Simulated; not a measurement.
# Polarisability and absorbance of two-dimensional TeWSe (model structure)

Aim: how much light one layer of TeWSe (model structure) absorbs, and at which energies. The cell was made here by substitution or stacking, whether or not such a phase is known.

Main program and level: unnamed code; DFT, PBE, plane-wave PAW, default files, scalar-relativistic, independent-particle optical response without local fields.

This is a report of a sequence of runs, with most program output left out.

### 1. Set-up

The cell holds 3 atoms: 1 W, 1 Te and 1 Se. Its edges and angles: a = 3.429 Å, b = 3.429 Å, c = 30.708 Å, α = 90.0°, β = 90.0°, γ = 120.0°. The Te of the upper face replaced by Se in a single layer of Te2W. Vacuum lies along c. The height across the vacuum is the one that the program set for its solve, not the one typed.

Structure file:

```cif
data_structure
_symmetry_space_group_name_H-M 'P 1'
_symmetry_Int_Tables_number 1
_cell_length_a 3.4289
_cell_length_b 3.4289
_cell_length_c 30.7078
_cell_angle_alpha 90.000
_cell_angle_beta 90.000
_cell_angle_gamma 120.000
_cell_volume 312.67
loop_
_atom_site_label
_atom_site_type_symbol
_atom_site_fract_x
_atom_site_fract_y
_atom_site_fract_z
_atom_site_occupancy
W1 W 0.66667 0.33333 0.31892 1
Te2 Te 0.00000 0.00000 0.26268 1
Se3 Se 0.00000 0.00000 0.37516 1
```

### 2. Relaxation

Spectra hang on bond lengths, so the cell is first brought to its minimum.

This step: DFT, PBE, plane-wave PAW, default files, scalar-relativistic, relaxation.

Contents of input.yaml:

```yaml
crystal:
  lattice:
    - [3.42890191, 0.0, 0.0]
    - [-1.71445096, 2.96951616, 0.0]
    - [0.0, 0.0, 19.58657358]
  atoms:
    - { symbol: W, position: [0.66666667, 0.33333333, 0.5] }
    - { symbol: Te, position: [0.0, 0.0, 0.41182941] }
    - { symbol: Se, position: [0.0, 0.0, 0.58817059] }
  periodic: [true, true, false]
kpoints:
  mp_grid: { grid: [9, 9, 1] }
scf:
  occupations: { method: fermi_dirac, width: 0.05 }
hamiltonian:
  xc: pbe
  pseudopotentials: { kind: paw }
output:
  forces: true
  stress: true
relax:
  f_tol: 0.02
  max_steps: 50
  cell: {}
```

Run with:

```
$ dft run input.yaml --threads 4 --pin off --max-ram 8192MiB --backend cpu --events-out ev --progress --plain --runs-dir out
```

Wall time 12 s (4 threads of AMD EPYC 9R14 (Zen 4), shared host); peak memory 0.69 GiB.

With the open boundary the program solves in a cell lengthened to 30.7 Å along the normal; volumes below are of that cell.

The steps of the relaxation:

```tsv
step	energy less that of the first step (eV)	largest force component (eV/Å)	volume (Å³)
1	0.0000	3.3023	312.67
2	0.1132	3.4385	314.76
3	-0.1992	0.5618	315.21
4	-0.2115	0.1513	315.91
5	-0.2125	0.0513	313.74
6	-0.2126	0.0003	314.19
7*	-0.2127	0.0004	314.19
```

Relaxation steps marked * repeat the geometry before them on a plane-wave basis chosen anew for their cell, so energy and pressure can jump there. Relaxation step 2 was tried and not accepted.

The run keeps the 6 symmetry operations that it works with, so distortions that break them were not tested.

```tsv
cell as run	before	after	change
a (Å)	3.429	3.437	+0.2 %
b (Å)	3.429	3.437	+0.2 %
```

The atoms that moved most (Å, along periodic axes as changes of fractional coordinates times the final cell, across vacuum about the mean position):

```tsv
atom	dx	dy	dz	length
W1	0.000	0.000	0.083	0.083
Te2	0.000	0.000	-0.063	0.063
Se3	0.000	0.000	-0.020	0.020
```

Final coordinates:

```xyz
3
Lattice="3.4372 0.0000 0.0000 -1.7186 2.9767 0.0000 0.0000 0.0000 30.7078" Properties=species:S:1:pos:R:3
W     1.7186    0.9922    9.8763
Te    0.0000    0.0000    8.0036
Se    0.0000    0.0000   11.5000
```

The relaxation ends with a largest force component of 3.8e-4 eV/Å.

### 3. Ground state and bands

First the ground state: is it a metal or has it a gap?

This step: DFT, PBE, plane-wave PAW, default files, scalar-relativistic, ground state.

Contents of input.yaml:

```yaml
crystal:
  lattice:
    - [3.4372130576, 2.9e-09, 0.0]
    - [-1.7186065313, 2.9767138246, 0.0]
    - [0.0, 0.0, 30.7078389945]
  atoms:
    - { symbol: W, position: [0.6666666667, 0.3333333333, 0.3216210067] }
    - { symbol: Te, position: [0.0, 0.0, 0.2606366887] }
    - { symbol: Se, position: [0.0, 0.0, 0.3744967142] }
  periodic: [true, true, false]
kpoints:
  mp_grid: { grid: [9, 9, 1] }
  band_path:
    path:
      - [0.0, 0.0, 0.0]
      - [0.5, 0.0, 0.0]
      - [0.33333333, 0.33333333, 0.0]
      - [0.0, 0.0, 0.0]
    npoints: 20
scf:
  occupations: { method: fermi_dirac, width: 0.05 }
  n_extra_bands: 7
hamiltonian:
  xc: pbe
  pseudopotentials: { kind: paw }
output:
  forces: true
  stress: true
  populations: true
  write_bands: true
```

Run time: 5.7 s. Hardware: 4 threads; peak memory 0.82 GiB; 21 s of CPU time.

Read-outs, printed or worked out from the files:

```
free energy                  : -22834.7063 eV
Fermi energy                 : -4.255 eV
gap by band count            : 1.351 eV
electrons                    : 46
symmetry operations          : 6
gap on the path              : 1.351 eV
least direct gap on the path : 1.351 eV
```

There is a gap, 1.35 eV on the path, so no carriers' term is needed.

The electronic bands at the labelled points (eV, zero at the Fermi level; v1 is the highest filled band, c1 the lowest empty one):

```tsv
point	v4	v3	v2	v1	c1	c2	c3	c4
Γ	-2.87	-1.53	-1.53	-0.86	2.15	2.15	2.90	2.90
halfway	-2.85	-2.27	-1.80	-1.42	1.06	1.68	2.00	3.16
M	-3.39	-2.61	-1.55	-1.29	1.40	1.61	2.49	3.39
halfway	-3.72	-3.18	-2.59	-0.93	1.17	1.89	2.35	3.07
K	-4.08	-3.87	-2.70	-0.67	0.68	1.75	2.51	3.97
halfway	-3.55	-2.44	-1.97	-1.18	0.82	1.53	1.80	3.24
Γ	-2.87	-1.53	-1.53	-0.86	2.15	2.15	2.90	2.90
```

### 4. Spectrum

With the density converged, the vertical transitions are summed over the zone.

This step: DFT, PBE, plane-wave PAW, default files, scalar-relativistic, independent-particle optical response without local fields.

input.yaml, the sections that differ from step 3:

```yaml
kpoints:
  mp_grid: { grid: [9, 9, 1] }
scf:
  occupations: { method: fixed }
output:
  optics:
    e_range: [0, 20]
    de: 0.05
    sigma: 0.15
    nscf_kmesh: { grid: [18, 18, 1] }
    bands: { spectra_wanted_up_to: 20 }
# crystal, hamiltonian: as in step 3
```

Elapsed: 76 s, on 4 threads; peak memory 1.8 GiB.

This step gave:

```
static polarisability along x                         : 9.006 Å
onset (0.5 % absorbance, or the direct gap if higher) : 1.351 eV
strongest absorbance peak                             : 3.755 eV
peak absorbance                                       : 21.42 %
least direct gap on the mesh                          : 1.351 eV
bands summed                                          : 119
spectra valid up to                                   : 27.38 eV
program's estimate of the k-sum error in Im epsilon   : 0.06 %
electrons in the f-sum                                : 30.14
```

The absorbance of the free sheet, E ∥ x or y has structure finer than the step of the table below, so its rows give means over 0.5 eV, whole bins alone (the curve runs from 0 to 20 eV). Peaks (eV: height): 2.15: 13.9, 3.05: 20.6, 3.75: 21.4, 4.50: 19.5, 5.65: 18.7, 9.20: 14.5.

Absorbance of the free sheet, E ∥ x or y against photon energy; means over each step:

```tsv
photon energy (eV)	absorbance of the free sheet, E ∥ x or y (%)
0.5	0
1.0	0.0820
1.5	3.38
2.0	10.0
2.5	12.3
3.0	18.5
3.5	19.5
4.0	17.4
4.5	18.1
5.0	16.0
5.5	16.3
6.0	16.4
6.5	8.79
7.0	10.4
7.5	9.42
8.0	10.6
8.5	12.0
9.0	13.3
9.5	13.2
10.0	12.4
10.5	11.2
11.0	9.47
11.5	9.19
12.0	7.94
12.5	7.11
13.0	7.53
13.5	6.12
14.0	5.62
14.5	5.86
15.0	5.43
15.5	4.71
16.0	4.40
16.5	3.42
17.0	2.90
17.5	2.81
18.0	2.56
18.5	2.24
19.0	2.05
19.5	1.87
```

The Im polarisability per area, E ∥ x or y has structure finer than the step of the table below, so its rows give means over 0.5 eV, whole bins alone (the curve runs from 0 to 20 eV). Peaks (eV: height): 2.15: 11.9, 3.05: 13.6, 3.60: 11.9, 4.50: 8.58, 5.65: 6.49.

The Im polarisability per area, E ∥ x or y by photon energy; means over each step:

photon energy (eV), Im polarisability per area, E ∥ x or y (Å) and a bar:
```
      0.5        0.0 
      1.0        0.1 
      1.5        3.6 #########
      2.0        8.8 ######################
      2.5        8.9 ######################
      3.0       12.1 ##############################
      3.5       11.1 ###########################
      4.0        8.5 #####################
      4.5        7.8 ###################
      5.0        6.1 ###############
      5.5        5.6 ##############
      6.0        5.3 #############
      6.5        2.3 ######
      7.0        2.6 ######
      7.5        2.2 #####
      8.0        2.3 ######
      8.5        2.5 ######
      9.0        2.7 #######
      9.5        2.5 ######
     10.0        2.2 ######
     10.5        1.9 #####
     11.0        1.5 ####
     11.5        1.4 ###
     12.0        1.1 ###
     12.5        1.0 ##
     13.0        1.0 ##
     13.5        0.8 ##
     14.0        0.7 ##
     14.5        0.7 ##
     15.0        0.6 #
     15.5        0.5 #
     16.0        0.5 #
     16.5        0.3 #
     17.0        0.3 #
     17.5        0.3 #
     18.0        0.2 #
     18.5        0.2 
     19.0        0.2 
     19.5        0.2
```

Re polarisability per area, E ∥ x or y against photon energy:

```tsv
photon energy (eV)	Re polarisability per area, E ∥ x or y (Å)
0.0	9.01
0.5	9.33
1.0	10.7
1.5	12.7
2.0	14.3
2.5	7.20
3.0	6.15
3.5	3.23
4.0	-2.26
4.5	-0.215
5.0	-2.39
5.5	-0.468
6.0	-3.18
6.5	-2.08
7.0	-1.42
7.5	-1.31
8.0	-0.702
8.5	-0.934
9.0	-0.707
9.5	-1.46
10.0	-1.51
10.5	-1.70
11.0	-1.52
11.5	-1.48
12.0	-1.50
12.5	-1.29
13.0	-1.27
13.5	-1.25
14.0	-1.10
14.5	-1.07
15.0	-1.07
15.5	-0.995
16.0	-0.997
16.5	-0.914
17.0	-0.841
17.5	-0.769
18.0	-0.724
18.5	-0.667
19.0	-0.625
19.5	-0.573
20.0	-0.536
```

### 5. Static response with local fields

A static field by perturbation theory: the induced potential is included, and the Born charges come with it.

This step: DFT, PBE, plane-wave PAW, default files, scalar-relativistic, static field response by perturbation theory with local fields.

input.yaml: that of step 4 with these lines changed.

```diff
@@ -17,8 +17,2 @@
   pseudopotentials: { kind: paw }
-output:
-  optics:
-    e_range: [0, 20]
-    de: 0.05
-    sigma: 0.15
-    nscf_kmesh: { grid: [18, 18, 1] }
-    bands: { spectra_wanted_up_to: 20 }
+dielectric: {}
```

Elapsed: 41 s, on 4 threads; peak memory 1.5 GiB.

Numbers from this step:

* static polarisability along x: 8.624 Å

Polarisability per area with local fields (Å):

```
8.62 0.00 0.00
0.00 8.62 0.00
0.00 0.00 0.47
```

Diagonal elements. Born, by row:

```tsv
atom	Z*xx (e)	Z*yy (e)	Z*zz (e)
W1	-1.897	-1.897	-0.104
Te2	1.392	1.392	0.061
Se3	0.506	0.506	0.042
```

The principal values of the polarisability per area with local fields are 0.47, 8.62 and 8.62 Å.

### 6. Outcome

```
gap on the path                                                   : 1.35 eV
least direct gap on the path                                      : 1.35 eV
static polarisability along x                                     : 9.01 Å
onset (0.5 % absorbance, or the direct gap if higher)             : 1.35 eV
strongest absorbance peak                                         : 3.76 eV
peak absorbance                                                   : 21.4 %
static polarisability along x (static response with local fields) : 8.62 Å
```

At this level (PBE, independent particles) the TeWSe sheet has a static in-plane polarisability of 9.01 Å (8.62 Å with local fields) and absorbs 13.4 % of green light at normal incidence. The gap on the path is direct, 1.35 eV. Lines 0.15 eV wide carry a tail of absorption under the direct gap, past the threshold already at 1.22 eV. In the base run the highest peak of the absorbance is 21.4 % of normally incident light, at 3.76 eV (E ∥ x, up to 20 eV). With local fields and the functional's kernel the static response is 8.62 against 9.01 for independent particles (-4 %). In the base spectrum excitons and phonon-assisted transitions are missing, and so are local fields; PBE gaps are as a rule too small, which pulls the onset down and the polarisability up. In the base run ε includes the program's bounded estimate of what the bands above those summed add. Spin-orbit coupling is left out although heavy atoms are present. In the base run the cell is 30.7 Å high, and the in-plane polarisability is (ε − 1) times that height over 4π; a run in another cell uses its own height.

[Logs are printed without paths, hosts, clocks, repeated set-up lines and the standing remarks that a program may print on its own settings, such as how far it seeks lower states.]

[Hosts, paths, dates, database ids (printed as entryN), source tags and the programs' standing remarks are cut or masked in the printed files.]
